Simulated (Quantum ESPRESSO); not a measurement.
# AlN (F-43m): what a setting does to the phonons, part 4 of 4

Which settings are enough for the phonons of AlN (F-43m)?

Quantum ESPRESSO 7.5; DFT LDA, scalar-relativistic, plane waves, PseudoDojo norm-conserving pseudopotentials.

So far. Step 18 (Linear response at Γ, k mesh 14×14×14): The highest optical mode without the LO-TO term lies at 669.5 cm⁻¹, -0.0 from the run before. The relaxed cell has a = 4.333 Å (conventional setting).

## Step 19: Self-consistent run for the response, k mesh 16×16×16

Contents of scf.in:

```
&control
   calculation = 'scf'
   prefix = 'x'
   outdir = './tmp'
   pseudo_dir = './pseudo'
   tprnfor = .true.
   tstress = .true.
/
&system
   ibrav = 2
   celldm(1) = 8.18817556
   nat = 2
   ntyp = 2
   ecutwfc = 92.0
   occupations = 'fixed'
   nbnd = 6
/
&electrons
   conv_thr = 1.0d-12
   mixing_beta = 0.7
   electron_maxstep = 100
/
ATOMIC_SPECIES
 Al     26.9815  Al.upf
 N      14.0070  N.upf
ATOMIC_POSITIONS crystal
 Al     0.000000000   0.000000000   0.000000000
 N      0.750000000   0.750000000   0.750000000
K_POINTS automatic
 16 16 16 0 0 0
```

Started as:

```console
$ OMP_NUM_THREADS=1 mpirun -n 4 pw.x -nk 4 -in scf.in > scf.out
```

What it wrote:

```text
[banners, grids, parts of the stress and lines that vanish by symmetry left out]
[banner, memory and clock lines left out]
Program PWSCF v.7.5

[...]
kinetic-energy cutoff     =      92.0000  Ry
     charge density cutoff     =     368.0000  Ry
     scf convergence threshold =      1.0E-12
[...]
Exchange-correlation= SLA  PW   NOGX NOGC
                           (   1   4   0   0   0   0   0)
[...]
24 Sym. Ops. (no inversion) found
[...]
number of k points=   145
[...]
End of self-consistent calculation
[...]
highest occupied, lowest unoccupied level (ev):     6.8978   10.1686
!    total energy              =     -25.68422039 Ry
[...]
convergence has been achieved in  13 iterations
[...]
atom    1 type  1   force =     0.00000000    0.00000000    0.00000000
     atom    2 type  2   force =     0.00000000    0.00000000   -0.00000000
     Total force =     0.000000     Total SCF correction =     0.000000
[...]
total   stress  (Ry/bohr**3)                   (kbar)     P=        0.16
[...]
XML data file, charge density, pseudopotentials, collected wavefunctions
```

The job ended after 12 s (4 MPI ranks of Arm Neoverse V1, shared host).

## Step 20: Zone-centre response, k mesh 16×16×16

It starts from a fresh copy of the ground state of step 19.

Contents of ph.in:

```
phonons
&inputph
   prefix = 'x'
   outdir = './tmp'
   fildyn = 's.dyn'
   tr2_ph = 1.0d-18
   epsil = .true.
/
0.000000000000 0.000000000000 0.000000000000
```

Started as:

```console
$ OMP_NUM_THREADS=1 mpirun -n 4 ph.x -nk 4 -in ph.in > ph.out
```

What it wrote:

```text
[banners, grids, parts of the stress and lines that vanish by symmetry left out]
[banner, memory and clock lines left out]
Program PHONON v.7.5

[...]
Exchange-correlation= PW
                           (   1   4   0   0   0   0   0)
[...]
kinetic-energy cut-off    =      92.0000  Ry
     charge density cut-off    =     368.0000  Ry
     convergence threshold     =      1.0E-18
[...]
Exchange-correlation= PW
                           (   1   4   0   0   0   0   0)
[...]
q = (   0.0000000   0.0000000   0.0000000 )
     25 Sym.Ops. (with q -> -q+G )
     G cutoff =  624.9746  (  16361 G-vectors)     FFT grid: ( 36, 36, 36)
     number of k points=   145
[...]
Mode symmetry, T_d (-43m)  point group:
[...]
Dielectric constant
[...]
End of electric fields calculation
          Dielectric constant in cartesian axis
          (       4.487157687      -0.000000000       0.000000000 )
[...]
Ey  (       -0.00000        2.52886        0.00000 )
      Ez  (       -0.00000        0.00000        2.52886 )
           atom    2  N     Mean Z*:       -2.52876
      Ex  (       -2.52876       -0.00000       -0.00000 )
      Ey  (       -0.00000       -2.52876       -0.00000 )
      Ez  (       -0.00000        0.00000       -2.52876 )
          Effective charges Sum: Mean:        0.00010
[...]
Effective charges (d Force / dE) in cartesian axis with asr applied:
           atom    1  Al    Mean Z*:        2.52881
[...]
atom    2  N     Mean Z*:       -2.52881
[...]
q = (    0.000000000   0.000000000   0.000000000 )
[...]
freq (    1) =      -0.075671 [THz] =      -2.524124 [cm-1]
     freq (    2) =      -0.075671 [THz] =      -2.524124 [cm-1]
     freq (    3) =      -0.075671 [THz] =      -2.524124 [cm-1]
     freq (    4) =      20.070332 [THz] =     669.474226 [cm-1]
     freq (    5) =      20.070332 [THz] =     669.474226 [cm-1]
     freq (    6) =      20.070332 [THz] =     669.474226 [cm-1]
[...]
Mode symmetry, T_d (-43m)  point group:
     freq (   1-   3) =         -2.5  [cm-1]   --> T_2  G_15 P_4   I+R
     freq (   4-   6) =        669.5  [cm-1]   --> T_2  G_15 P_4   I+R
```

Run time: 2.2 min. Hardware: 4 MPI ranks; 8.8 min of CPU time.

The highest optical mode without the LO-TO term lies at 669.5 cm⁻¹, -0.0 from the run before.

## Step 21: The series together: k divisions

No sum rule. Series, by row:

| k divisions (longest) | mode 1 (cm⁻¹) | mode 2 (cm⁻¹) | mode 3 (cm⁻¹) | mode 4 (cm⁻¹) | mode 5 (cm⁻¹) | mode 6 (cm⁻¹) | mean ε∞ | pressure (GPa) | CPU time (s) |
| --- | --- | --- | --- | --- | --- | --- | --- | --- | --- |
| 4 | 1.58 | 1.58 | 1.58 | 670 | 670 | 670 | 5.139 | 0.07 | 43.9 |
| 6 | -0.66 | -0.66 | -0.66 | 669.6 | 669.6 | 669.6 | 4.581 | 0.02 | 75.2 |
| 8 | 0.95 | 0.95 | 0.95 | 669.5 | 669.5 | 669.5 | 4.5 | 0.02 | 137.6 |
| 10 | -1.28 | -1.28 | -1.28 | 669.5 | 669.5 | 669.5 | 4.488 | 0.02 | 203.1 |
| 12 | 1.64 | 1.64 | 1.64 | 669.5 | 669.5 | 669.5 | 4.487 | 0.02 | 294.9 |
| 14 | -1.81 | -1.81 | -1.81 | 669.5 | 669.5 | 669.5 | 4.487 | 0.02 | 415.2 |
| 16 | -2.52 | -2.52 | -2.52 | 669.5 | 669.5 | 669.5 | 4.487 | 0.02 | 578.7 |

Shifts of the modes along the series. Frequency less that of the tightest run, optical mode 1 against k divisions:

| k divisions | frequency less that of the tightest run, optical mode 1 (cm⁻¹) |
| --- | --- |
| 4.00 | 0.55 |
| 6.00 | 0.09 |
| 8.00 | 0.02 |
| 10.00 | 0.01 |
| 12.00 | 0.02 |
| 14.00 | 0.01 |
| 16.00 | 0 |

The optical modes lie up to 0.5 cm⁻¹ from the reference run of the series, and 0.01 cm⁻¹ in the run next to it. These are the frequencies of ph.x before the sum rule.

## Step 22: Results

```
space group after relaxation                                           : F-43m
volume per atom                                                        : 10.2 Å³
gap on the k-mesh                                                      : 3.27 eV
highest optical zone-centre mode (no LO-TO term)                       : 669.5 cm⁻¹
highest mode moved by the LO-TO term                                   : 906.3 cm⁻¹
mean high-frequency dielectric constant                                : 4.5
largest Born charge in size (third of the trace)                       : 2.53 e
mean static dielectric constant                                        : 8.25
imaginary optical modes at the zone centre (no q mesh in this session) : none
shift between the two tightest values of k divisions                   : 0.0100 cm⁻¹
```

The step to the tightest k divisions moves no mode (acoustic ones at Γ apart) by more than 0.05 cm⁻¹, and from k divisions 4 on these modes hold within 1 cm⁻¹ of the tightest run. Over the series in k divisions the highest listed mode runs from 669.5 to 670.0 cm⁻¹ and the CPU time spans a factor of 13. At the LDA level the optical modes of AlN (F-43m) at the zone centre (no LO-TO term) lie at 669 cm⁻¹. Along the directions run, the highest mode that the macroscopic field moves lies at 906 cm⁻¹. Lattice motion raises the mean dielectric constant from 4.5 to 8.247. The Born charge of Al is 2.528 e against a formal charge of +3, somewhat under it. The Lyddane-Sachs-Teller relation holds: (ωLO/ωTO)² is 1.83 and ε₀/ε∞ is 1.83. These are harmonic frequencies at zero temperature: anharmonic shifts and linewidths and thermal expansion are left out. The structure comes from a database and need not be the phase that is stable at ambient conditions.

[Host names and launcher messages were left out of these logs when they were recorded.]

[Logs are printed without paths, hosts, clocks, repeated set-up lines and the standing remarks that a program may print on its own settings, such as how far it seeks lower states.]

[Hosts, paths, dates, database ids (printed as entryN), source tags and the programs' standing remarks are cut or masked in the printed files.]
